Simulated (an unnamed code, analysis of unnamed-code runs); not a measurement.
# A hop of S in Al2HgS4 (Fd-3m), charge +2

Wanted: path and barrier of a jump of S in Al2HgS4 (Fd-3m) at charge +2. The case: V_S hop (3.2 Å), in a cell of 56 host atoms with 1 S taken out.

Method: plane-wave PAW DFT, PBEsol; nudged elastic band between two relaxed defect structures at fixed charge in a uniform background, in the unnamed code.

### Step 1. Starting point

The cell holds 55 atoms: 16 Al, 8 Hg and 31 S. Its edges and angles: a = 10.268 Å, b = 10.268 Å, c = 10.268 Å, α = 90.0°, β = 90.0°, γ = 90.0°. It derives from Al2HgS4 (space group Fd-3m). Nearest the centre at fractional (0.640, 0.750, 0.250): S48 at 1.60 Å, Al4 at 1.82 Å, Al16 at 1.82 Å, S55 at 2.77 Å, S44 at 2.77 Å, Al12 at 3.02 Å, Al8 at 3.02 Å, S38 at 3.27 Å. The cell carries charge +2.

The cell's shortest repeat is 10.3 Å.

### Step 2. Relaxation of the start point, charge +2

A barrier is counted from a minimum, so both ends are relaxed first. Small random displacements break the symmetry of the ideal sites, so that the defect can distort if it gains by it. The charge of +2 is set by the electron count, and a uniform background keeps the cell neutral.

File qp2.start/input.yaml:

```yaml
crystal:
  lattice:
    - [10.26848265, 0.0, 0.0]
    - [0.0, 10.26848265, 0.0]
    - [0.0, 0.0, 10.26848265]
  atoms:
    - { symbol: Al, position: [0.125, 0.375, 0.375] }
    - { symbol: Al, position: [0.125, 0.875, 0.875] }
    - { symbol: Al, position: [0.625, 0.375, 0.875] }
    - { symbol: Al, position: [0.625, 0.875, 0.375] }
    - { symbol: Al, position: [0.375, 0.125, 0.375] }
    - { symbol: Al, position: [0.375, 0.625, 0.875] }
    - { symbol: Al, position: [0.875, 0.125, 0.875] }
    - { symbol: Al, position: [0.875, 0.625, 0.375] }
    - { symbol: Al, position: [0.375, 0.375, 0.125] }
    - { symbol: Al, position: [0.375, 0.875, 0.625] }
    - { symbol: Al, position: [0.875, 0.375, 0.625] }
    - { symbol: Al, position: [0.875, 0.875, 0.125] }
    - { symbol: Al, position: [0.125, 0.125, 0.125] }
    - { symbol: Al, position: [0.125, 0.625, 0.625] }
    - { symbol: Al, position: [0.625, 0.125, 0.625] }
    - { symbol: Al, position: [0.625, 0.625, 0.125] }
    - { symbol: Hg, position: [0.25, 0.25, 0.75] }
    - { symbol: Hg, position: [0.25, 0.75, 0.25] }
    - { symbol: Hg, position: [0.75, 0.25, 0.25] }
    - { symbol: Hg, position: [0.75, 0.75, 0.75] }
    - { symbol: Hg, position: [0.0, 0.0, 0.5] }
    - { symbol: Hg, position: [0.0, 0.5, 0.0] }
    - { symbol: Hg, position: [0.5, 0.0, 0.0] }
    - { symbol: Hg, position: [0.5, 0.5, 0.5] }
    - { symbol: S, position: [0.38972274, 0.11027726, 0.61027726] }
    - { symbol: S, position: [0.38972274, 0.61027726, 0.11027726] }
    - { symbol: S, position: [0.88972274, 0.11027726, 0.11027726] }
    - { symbol: S, position: [0.88972274, 0.61027726, 0.61027726] }
    - { symbol: S, position: [0.11027726, 0.38972274, 0.61027726] }
    - { symbol: S, position: [0.11027726, 0.88972274, 0.11027726] }
    - { symbol: S, position: [0.61027726, 0.38972274, 0.11027726] }
    - { symbol: S, position: [0.61027726, 0.88972274, 0.61027726] }
    - { symbol: S, position: [0.11027726, 0.11027726, 0.88972274] }
    - { symbol: S, position: [0.11027726, 0.61027726, 0.38972274] }
    - { symbol: S, position: [0.61027726, 0.11027726, 0.38972274] }
    - { symbol: S, position: [0.61027726, 0.61027726, 0.88972274] }
    - { symbol: S, position: [0.38972274, 0.38972274, 0.88972274] }
    - { symbol: S, position: [0.38972274, 0.88972274, 0.38972274] }
    - { symbol: S, position: [0.88972274, 0.38972274, 0.38972274] }
    - { symbol: S, position: [0.88972274, 0.88972274, 0.88972274] }
    - { symbol: S, position: [0.36027726, 0.13972274, 0.13972274] }
    - { symbol: S, position: [0.36027726, 0.63972274, 0.63972274] }
    - { symbol: S, position: [0.86027726, 0.13972274, 0.63972274] }
    - { symbol: S, position: [0.86027726, 0.63972274, 0.13972274] }
    - { symbol: S, position: [0.13972274, 0.36027726, 0.13972274] }
    - { symbol: S, position: [0.13972274, 0.86027726, 0.63972274] }
    - { symbol: S, position: [0.63972274, 0.36027726, 0.63972274] }
    - { symbol: S, position: [0.63972274, 0.86027726, 0.13972274] }
    - { symbol: S, position: [0.13972274, 0.13972274, 0.36027726] }
    - { symbol: S, position: [0.13972274, 0.63972274, 0.86027726] }
    - { symbol: S, position: [0.63972274, 0.13972274, 0.86027726] }
    - { symbol: S, position: [0.36027726, 0.36027726, 0.36027726] }
    - { symbol: S, position: [0.36027726, 0.86027726, 0.86027726] }
    - { symbol: S, position: [0.86027726, 0.36027726, 0.86027726] }
    - { symbol: S, position: [0.86027726, 0.86027726, 0.36027726] }
total_charge: 2
basis:
  ecutwfc: 420
  xc_grid: 2
hamiltonian:
  xc: pbesol
kpoints:
  mp_grid: { grid: [1, 1, 1] }
scf:
  occupations: { method: fixed }
  max_iter: 80
output:
  forces: true
relax:
  f_tol: 0.02
  max_steps: 70
  random_displacement: { amplitude: 0.03, seed: 3227 }
```

On the command line:

```bash
dft run input.yaml --threads 4 --pin off --max-ram 7536MiB --backend cpu --events-out ev --progress --plain --runs-dir out
```

Numbers of over 12 decimals in the logs are rounded to 6 here.

Log:

```text
[... repeated set-up lines and file paths are left out, and long positions are rounded to six places ...]
The last accepted step is kept in <dir> (removed where the run ends without a failure and the disk answers)
Engine: dft, x86_64-unknown-linux-gnu
Pseudopotentials: kind: paw
Pseudopotential: Al, paw, valence charge 3, recommended cutoff 420 eV (normal), Al.paw
Pseudopotential: Hg, paw, valence charge 20, recommended cutoff 420 eV (normal), Hg.paw
Pseudopotential: S, paw, valence charge 6, recommended cutoff 420 eV (normal), S.paw
Functional definition: PBEsol
  exchange = pbesol_x
  correlation = pbesol_c
Crystal: 55 atoms, lattice volume = 1082.727 Å³
Basis set: ecut = 420 eV, 21247 PW (Γ), exchange–correlation on 144×144×144 points (8 copies of the dense FFT grid, shifted against one another)
Bands: 251, of which v1, the nominal top of the filled ones, is band 196 counted from 1 (195 counted from 0)
Symmetry: 1 space group operations
k-points: 1
Non-local potential: Al, projectors of the file, l = 0: 2, l = 1: 2, l = 2: 1
Non-local potential: Hg, projectors of the file, l = 0: 3, l = 1: 2, l = 2: 2, l = 3: 1
Non-local potential: S, projectors of the file, l = 0: 2, l = 1: 2, l = 2: 2
PAW form: soft (Blöchl's): semilocal exchange-correlation on the pseudo side does not see the compensation charge
PAW frozen core: Al, regenerated for the run's functional, and the local potential with it (the file was generated under x = pbe(κ = 0.804, μ = 0.219515), c = pbe(β = 0.066725))
PAW frozen core: Hg, regenerated for the run's functional, and the local potential with it (the file was generated under x = pbe(κ = 0.804, μ = 0.219515), c = pbe(β = 0.066725))
PAW frozen core: S, regenerated for the run's functional, and the local potential with it (the file was generated under x = pbe(κ = 0.804, μ = 0.219515), c = pbe(β = 0.066725))
PAW one-centre angular grid: Al, 110 points (default); XC on 64 Gauss nodes
PAW one-centre angular grid: Hg, 590 points (default); XC on 64 Gauss nodes
PAW one-centre angular grid: S, 110 points (default); XC on 64 Gauss nodes
Initial density: superposition of atomic densities (neutral atoms scaled as one to the charged cell's electrons: chi_scale 0, normalization atom), corrected by the library's trained network
Initial wavefunctions: pseudopotential atomic-orbital guess
Functional: x = pbesol(κ = 0.804, μ = 0.123457), c = pbesol(β = 0.046)
SCF iter   1: F=—  HF=-145228.733450 eV  |F-HF|=—  |Δ(HF+E_count)|=         —  Δρ=1.25e-2  dr2=4.33e0  ethr=1.77e-3  ⟨swp⟩=5.0  Hψ=774  notcnv=0  defer=53
preconditioner: auto → Resta (q_TF=auto, 2.303 Å⁻¹)  ε∞=4.8  [insulator: Δε(μ)=0.595 eV  Ē_g=10.470 eV  n_scr=250 (ndim 8)  ℏωp=20.4 eV  f_vac=0.000  ε∞_Penn≈4.8]
SCF iter   2: F=—  HF=-145227.654316 eV  |F-HF|=—  |Δ(HF+E_count)|=    1.08e0  Δρ=3.15e-3  dr2=5.02e-1  ethr=1.10e-3  ⟨swp⟩=3.0  Hψ=399  notcnv=0  defer=53
SCF iter   3: F=—  HF=-145227.553233 eV  |F-HF|=—  |Δ(HF+E_count)|=   1.01e-1  Δρ=1.64e-3  dr2=7.94e-2  ethr=1.28e-4  ⟨swp⟩=3.0  Hψ=295  notcnv=0  defer=53
SCF iter   4: F=—  HF=-145227.541720 eV  |F-HF|=—  |Δ(HF+E_count)|=   1.15e-2  Δρ=4.16e-4  dr2=4.83e-3  ethr=2.03e-5  ⟨swp⟩=3.0  Hψ=386  notcnv=0  defer=53
SCF iter   5: F=—  HF=-145227.545210 eV  |F-HF|=—  |Δ(HF+E_count)|=   3.49e-3  Δρ=1.80e-4  dr2=4.61e-4  ethr=1.23e-6  ⟨swp⟩=2.0  Hψ=335  notcnv=0  defer=53
SCF iter   6: F=—  HF=-145227.545411 eV  |F-HF|=—  |Δ(HF+E_count)|=   2.00e-4  Δρ=3.99e-5  dr2=3.49e-5  ethr=1.17e-7  ⟨swp⟩=2.0  Hψ=383  notcnv=0  defer=53
SCF iter   7: F=-145227.545426 eV  HF=-145227.545427 eV  |F-HF|=7.82e-7  |Δ(HF+E_count)|=   1.58e-5  Δρ=1.39e-5  dr2=3.27e-6  ethr=2.55e-9  ⟨swp⟩=4.0  Hψ=780  notcnv=0
SCF 1 converged in 7 iterations: F = -145227.545426 eV  dr2 = 3.27e-6
  greatest PAW one-centre occupation: 1.000 electrons in one spin orbital (limit 2), on the Hg atom at site 16 (counted from 0), in its partial waves of l = 0
relax step   1: F+E_penalty+E_count = -145227.54542577 eV  Δ(F+E_penalty+E_count) = +0.000e0 eV  max|allowed force component| = 2.196e0 eV/Å  Δτ_max = 0.0000 Å  (7 SCF iters, dr2 threshold 1.00e-5 eV, accepted)
[... the SCF cycles and remarks between the steps are left out from here to the last step ...]
relax step   2: F+E_penalty+E_count = -145228.87796060 eV  Δ(F+E_penalty+E_count) = -1.333e0 eV  max|allowed force component| = 8.093e-1 eV/Å  Δτ_max = 0.1947 Å  (5 SCF iters, dr2 threshold 1.00e-4 eV, accepted)
relax step   3: F+E_penalty+E_count = -145229.25826300 eV  Δ(F+E_penalty+E_count) = -3.803e-1 eV  max|allowed force component| = 2.570e-1 eV/Å  Δτ_max = 0.1950 Å  (6 SCF iters, dr2 threshold 4.09e-5 eV, accepted)
relax step   4: F+E_penalty+E_count = -145229.36755659 eV  Δ(F+E_penalty+E_count) = -1.093e-1 eV  max|allowed force component| = 1.142e-1 eV/Å  Δτ_max = 0.1936 Å  (6 SCF iters, dr2 threshold 6.66e-6 eV, accepted)
relax step   5: F+E_penalty+E_count = -145229.38586309 eV  Δ(F+E_penalty+E_count) = -1.831e-2 eV  max|allowed force component| = 4.269e-2 eV/Å  Δτ_max = 0.0929 Å  (6 SCF iters, dr2 threshold 1.31e-6 eV, accepted)
relax step   6: F+E_penalty+E_count = -145229.38910054 eV  Δ(F+E_penalty+E_count) = -3.237e-3 eV  max|allowed force component| = 2.094e-2 eV/Å  Δτ_max = 0.0276 Å  (6 SCF iters, accepted)
SCF iter   1: F=—  HF=-145229.388483 eV  |F-HF|=—  |Δ(HF+E_count)|=         —  Δρ=4.73e-4  dr2=1.73e-3  ethr=4.17e-6  ⟨swp⟩=3.0  Hψ=495  notcnv=0  defer=53
SCF iter   2: F=—  HF=-145229.388178 eV  |F-HF|=—  |Δ(HF+E_count)|=   3.05e-4  Δρ=2.40e-4  dr2=3.68e-4  ethr=4.42e-7  ⟨swp⟩=2.0  Hψ=389  notcnv=0  defer=53
SCF iter   3: F=—  HF=-145229.388110 eV  |F-HF|=—  |Δ(HF+E_count)|=   6.75e-5  Δρ=3.90e-5  dr2=1.56e-5  ethr=9.39e-8  ⟨swp⟩=3.0  Hψ=375  notcnv=0  defer=50
SCF iter   4: F=—  HF=-145229.389950 eV  |F-HF|=—  |Δ(HF+E_count)|=   1.84e-3  Δρ=8.91e-6  dr2=1.25e-6  ethr=3.99e-9  ⟨swp⟩=2.0  Hψ=366  notcnv=0  defer=49
SCF iter   5: F=—  HF=-145229.389950 eV  |F-HF|=—  |Δ(HF+E_count)|=   5.43e-8  Δρ=2.80e-6  dr2=1.44e-7  ethr=3.18e-10  ⟨swp⟩=2.0  Hψ=390  notcnv=0  defer=49
SCF iter   6: F=-145229.389950 eV  HF=-145229.389950 eV  |F-HF|=1.97e-8  |Δ(HF+E_count)|=   1.15e-7  Δρ=9.17e-7  dr2=1.72e-8  ethr=2.55e-11  ⟨swp⟩=4.0  Hψ=764  notcnv=0
SCF 7 converged in 6 iterations: F = -145229.389950 eV  dr2 = 1.72e-8
relax step   7: F+E_penalty+E_count = -145229.38995017 eV  Δ(F+E_penalty+E_count) = -8.496e-4 eV  max|allowed force component| = 9.610e-3 eV/Å  Δτ_max = 0.0164 Å  (6 SCF iters, accepted)
SCF converged after 6 iterations
Free energy (F): -145229.389950 eV
Harris-Foulkes:  -145229.389950 eV  (|F-HF|=1.97e-8)
Internal energy: -145229.389950 eV  (E = F + TS)
E sigma→0 (E₀):  -145229.389950 eV
Fermi energy:    6.888678 eV
--- Per-component energies (eV) ---
  E_band       = -3903.678219
  E_kinetic    = 8536.188714
  E_local      = -34863.199111  (includes V_loc(G=0)·N_el)
  E_nonlocal   = 1638.605302
  E_hartree    = 14897.722281
  E_xc         = -5363.581121
  E_vxc        = -5273.384991  (∫ρ·V_xc dr)
  E_paw        = -103778.080797  (= ΣΔE_a)
  E_vpaw       = -3737.341188  (= ΣTr[D̂ρ^β])
  E_aug_tail   = 0.007288  (compensation charges beyond the density's cutoff)
  E_ewald      = -26301.908370
  E_core_change = 4.855863  (= ΣΔE_core)
  E_smearing   = -0.000000  (= −TS)
  E_closure    = 0.000000  (closes the sum)
  E_deformation_potential = 27.180795  (in the stress; not in F)
  Σ components = -145229.389950   (vs F -145229.389950, Δ=0.00e0)
--- Forces (eV/Å), atoms counted from 1 ---
  atom   1  Al     0.00246068    -0.00010324     0.00070518
  atom   2  Al    -0.00339681     0.00152487     0.00347464
  [... 1 atom left out ...]
  atom   4  Al    -0.00247606     0.00864264     0.00123942
  [... 3 atoms left out ...]
  atom   8  Al     0.00961008    -0.00263149     0.00248975
  [... 3 atoms left out ...]
  atom  12  Al     0.00348889     0.00398679    -0.00439219
  [... 3 atoms left out ...]
  atom  16  Al    -0.00276396    -0.00157648    -0.00897304
  [... 6 atoms left out ...]
  atom  23  Hg     0.00490978     0.00321778    -0.00341632
  [... 2 atoms left out ...]
  atom  26  S     -0.00334844     0.00092386    -0.00252435
  [... 11 atoms left out ...]
  atom  38  S     -0.00344339     0.00230378    -0.00153924
  [... 5 atoms left out ...]
  atom  44  S     -0.00530100    -0.00247433     0.00518879
  [... 3 atoms left out ...]
  atom  48  S     -0.00193673    -0.00477601     0.00488195
  [... 6 atoms left out ...]
  atom  55  S     -0.00506262    -0.00533788     0.00266304
  max |Σ_I F_I| component: 1.34e-5 eV/Å
--- Relaxed structure (7 steps of the walk, 7 accepted, 0 SCFs on fresh bases) ---
  F+E_penalty+E_count = -145229.38995017 eV   max|allowed force component| = 9.610e-3 eV/Å
  atoms:
    - { symbol: Al, position: [0.125875, 0.372911, 0.374128] }
    - { symbol: Al, position: [0.123541, 0.874233, 0.876368] }
    [... 1 atom left out ...]
    - { symbol: Al, position: [0.624002, 0.908013, 0.375937] }
    [... 3 atoms left out ...]
    - { symbol: Al, position: [0.907724, 0.624281, 0.375908] }
    [... 3 atoms left out ...]
    - { symbol: Al, position: [0.870398, 0.870668, 0.129522] }
    [... 3 atoms left out ...]
    - { symbol: Al, position: [0.624023, 0.624267, 0.092179] }
    [... 6 atoms left out ...]
    - { symbol: Hg, position: [0.500395, -0.001879, 0.002075] }
    [... 2 atoms left out ...]
    - { symbol: S, position: [0.392939, 0.609720, 0.108717] }
    [... 11 atoms left out ...]
    - { symbol: S, position: [0.392925, 0.891470, 0.390476] }
    [... 5 atoms left out ...]
    - { symbol: S, position: [0.851034, 0.633227, 0.148888] }
    [... 3 atoms left out ...]
    - { symbol: S, position: [0.632952, 0.851280, 0.148912] }
    [... 6 atoms left out ...]
    - { symbol: S, position: [0.851016, 0.851295, 0.366959] }
```

It took 18 s on 4 threads of Intel Xeon 6975P-C (Granite Rapids), shared host; peak memory 1.2 GiB.

Step by step:

```
step  energy less that of the first step (eV)  largest force component (eV/Å)
   1                                   0.0000                          2.1961
   2                                  -1.3325                          0.8093
   3                                  -1.7128                          0.2570
   4                                  -1.8221                          0.1142
   5                                  -1.8404                          0.0427
   6                                  -1.8437                          0.0209
   7                                  -1.8445                          0.0096
```

The atoms that moved most (Å, from the sites as typed, ahead of the random displacement, the mean shift of all atoms taken out):

| atom | dx | dy | dz | length |
| --- | --- | --- | --- | --- |
| Hg24 | -0.356 | -0.356 | 0.356 | 0.616 |
| Al4 | -0.010 | 0.336 | 0.010 | 0.337 |
| Al16 | -0.010 | -0.010 | -0.336 | 0.337 |
| Al8 | 0.336 | -0.010 | 0.010 | 0.337 |
| S35 | 0.012 | 0.191 | -0.012 | 0.192 |
| S36 | 0.012 | 0.012 | -0.191 | 0.192 |
| S34 | 0.191 | 0.012 | -0.012 | 0.192 |
| Hg19 | 0.093 | 0.089 | -0.093 | 0.159 |

Neighbours of S48 at the end:

| atom | distance (Å) |
| --- | --- |
| Al16 | 2.405 |
| Al4 | 2.405 |
| Al12 | 2.454 |
| Hg23 | 2.530 |
| S55 | 3.167 |
| S44 | 3.167 |
| S26 | 3.521 |
| S38 | 3.521 |

This step gave:

```
free energy                                                                                       : -145229.3900 eV
largest move from the ideal geometry of this structure, a common shift of the far atoms taken out : 0.6197 Å
```

The relaxation gained 1.845 eV and ended with a largest force component of 0.0096 eV/Å.

### Step 3. Relaxation of the end point, charge +2

The end point is relaxed in the same cell and settings, so that the two energies compare.

File qp2.end/input.yaml:

```yaml
crystal:
  lattice:
    - [10.26848265, 0.0, 0.0]
    - [0.0, 10.26848265, 0.0]
    - [0.0, 0.0, 10.26848265]
  atoms:
    - { symbol: Al, position: [0.125, 0.375, 0.375] }
    - { symbol: Al, position: [0.125, 0.875, 0.875] }
[... 1 atom line left out ...]
    - { symbol: Al, position: [0.625, 0.875, 0.375] }
[... 3 atom lines left out ...]
    - { symbol: Al, position: [0.875, 0.625, 0.375] }
[... 3 atom lines left out ...]
    - { symbol: Al, position: [0.875, 0.875, 0.125] }
[... 3 atom lines left out ...]
    - { symbol: Al, position: [0.625, 0.625, 0.125] }
[... 6 atom lines left out ...]
    - { symbol: Hg, position: [0.5, 0.0, 0.0] }
    - { symbol: Hg, position: [0.5, 0.5, 0.5] }
[... 1 atom line left out ...]
    - { symbol: S, position: [0.38972274, 0.61027726, 0.11027726] }
[... 8 atom lines left out ...]
    - { symbol: S, position: [0.61027726, 0.11027726, 0.38972274] }
[... 2 atom lines left out ...]
    - { symbol: S, position: [0.38972274, 0.88972274, 0.38972274] }
[... 5 atom lines left out ...]
    - { symbol: S, position: [0.86027726, 0.63972274, 0.13972274] }
[... 3 atom lines left out ...]
    - { symbol: S, position: [0.640159, 0.640159, 0.359841] }
[... 6 atom lines left out ...]
    - { symbol: S, position: [0.86027726, 0.86027726, 0.36027726] }
total_charge: 2
basis:
  ecutwfc: 420
  xc_grid: 2
hamiltonian:
  xc: pbesol
kpoints:
  mp_grid: { grid: [1, 1, 1] }
scf:
  occupations: { method: fixed }
  max_iter: 80
output:
  forces: true
relax:
  f_tol: 0.02
  max_steps: 70
  random_displacement: { amplitude: 0.03, seed: 3227 }
```

Log:

```text
[...]
Crystal: 55 atoms, lattice volume = 1082.727 Å³
Basis set: ecut = 420 eV, 21247 PW (Γ), exchange–correlation on 144×144×144 points (8 copies of the dense FFT grid, shifted against one another)
Bands: 251, of which v1, the nominal top of the filled ones, is band 196 counted from 1 (195 counted from 0)
Symmetry: 1 space group operations
k-points: 1
[...]
SCF iter   1: F=—  HF=-145228.684194 eV  |F-HF|=—  |Δ(HF+E_count)|=         —  Δρ=1.25e-2  dr2=4.33e0  ethr=1.77e-3  ⟨swp⟩=5.0  Hψ=774  notcnv=0  defer=53
[...]
SCF iter   7: F=-145227.491721 eV  HF=-145227.491721 eV  |F-HF|=1.91e-7  |Δ(HF+E_count)|=   1.38e-5  Δρ=1.21e-5  dr2=2.11e-6  ethr=2.55e-9  ⟨swp⟩=4.0  Hψ=780  notcnv=0
SCF 1 converged in 7 iterations: F = -145227.491721 eV  dr2 = 2.11e-6
[...]
--- Relaxed structure (6 steps of the walk, 6 accepted, 0 SCFs on fresh bases) ---
  F+E_penalty+E_count = -145229.38968220 eV   max|allowed force component| = 1.739e-2 eV/Å
  atoms:
    - { symbol: Al, position: [0.123444, 0.376775, 0.373985] }
    - { symbol: Al, position: [0.125932, 0.874274, 0.872659] }
    [... 1 atom left out ...]
    - { symbol: Al, position: [0.623801, 0.876478, 0.407659] }
[...]
- { symbol: Al, position: [0.870021, 0.630196, 0.370023] }
[...]
- { symbol: Al, position: [0.907727, 0.876503, 0.123774] }
[...]
- { symbol: Al, position: [0.623780, 0.592511, 0.123751] }
[...]
- { symbol: Hg, position: [0.465372, 0.034890, -0.034801] }
[...]
- { symbol: S, position: [0.392631, 0.608856, 0.109309] }
    [... 11 atoms left out ...]
    - { symbol: S, position: [0.392666, 0.890877, 0.391317] }
    [... 5 atoms left out ...]
    - { symbol: S, position: [0.850708, 0.649489, 0.132578] }
    [... 3 atoms left out ...]
    - { symbol: S, position: [0.632643, 0.649475, 0.350692] }
    [... 6 atoms left out ...]
    - { symbol: S, position: [0.850756, 0.867586, 0.350738] }
[key lines of the parts left out:]
SCF converged after 6 iterations
Free energy (F): -145229.389682 eV
Fermi energy:    6.889315 eV
```

Run time: 14 s. Hardware: 4 threads; peak memory 1.1 GiB; 50 s of CPU time.

The steps of the relaxation:

| step | energy less that of the first step (eV) | largest force component (eV/Å) |
| --- | --- | --- |
| 1 | 0.0000 | 2.1950 |
| 2 | -1.3731 | 0.8780 |
| 3 | -1.7587 | 0.2827 |
| 4 | -1.8728 | 0.1119 |
| 5 | -1.8943 | 0.0457 |
| 6 | -1.8980 | 0.0174 |

The atoms that moved most (Å, from the sites as typed, ahead of the random displacement, the mean shift of all atoms taken out):

```csv
atom,dx,dy,dz,length
Hg23,-0.355,0.356,-0.357,0.616
Al12,0.336,0.013,-0.012,0.337
Al16,-0.012,-0.336,-0.012,0.337
Al4,-0.012,0.013,0.336,0.336
S30,0.191,-0.012,0.012,0.192
S31,0.011,-0.191,0.012,0.192
S32,0.012,-0.012,0.191,0.192
Hg18,0.088,-0.094,0.094,0.160
```

Neighbours of S48 at the end:

```
atom  distance (Å)
Al16         2.404
 Al4         2.405
 Al8         2.454
Hg24         2.530
 S44         3.167
 S55         3.167
 S38         3.520
 S26         3.520
```

Read from the output:

```
free energy                                                                                       : -145229.3897 eV
largest move from the ideal geometry of this structure, a common shift of the far atoms taken out : 0.6210 Å
```

The relaxation gained 1.898 eV and ended with a largest force component of 0.017 eV/Å. The end lies within 1 meV of the start.

[end of part 1 of 3]

[Logs are printed without paths, hosts, clocks, repeated set-up lines and the standing remarks that a program may print on its own settings, such as how far it seeks lower states.]

[Hosts, paths, dates, database ids (printed as entryN), source tags and the programs' standing remarks are cut or masked in the printed files.]
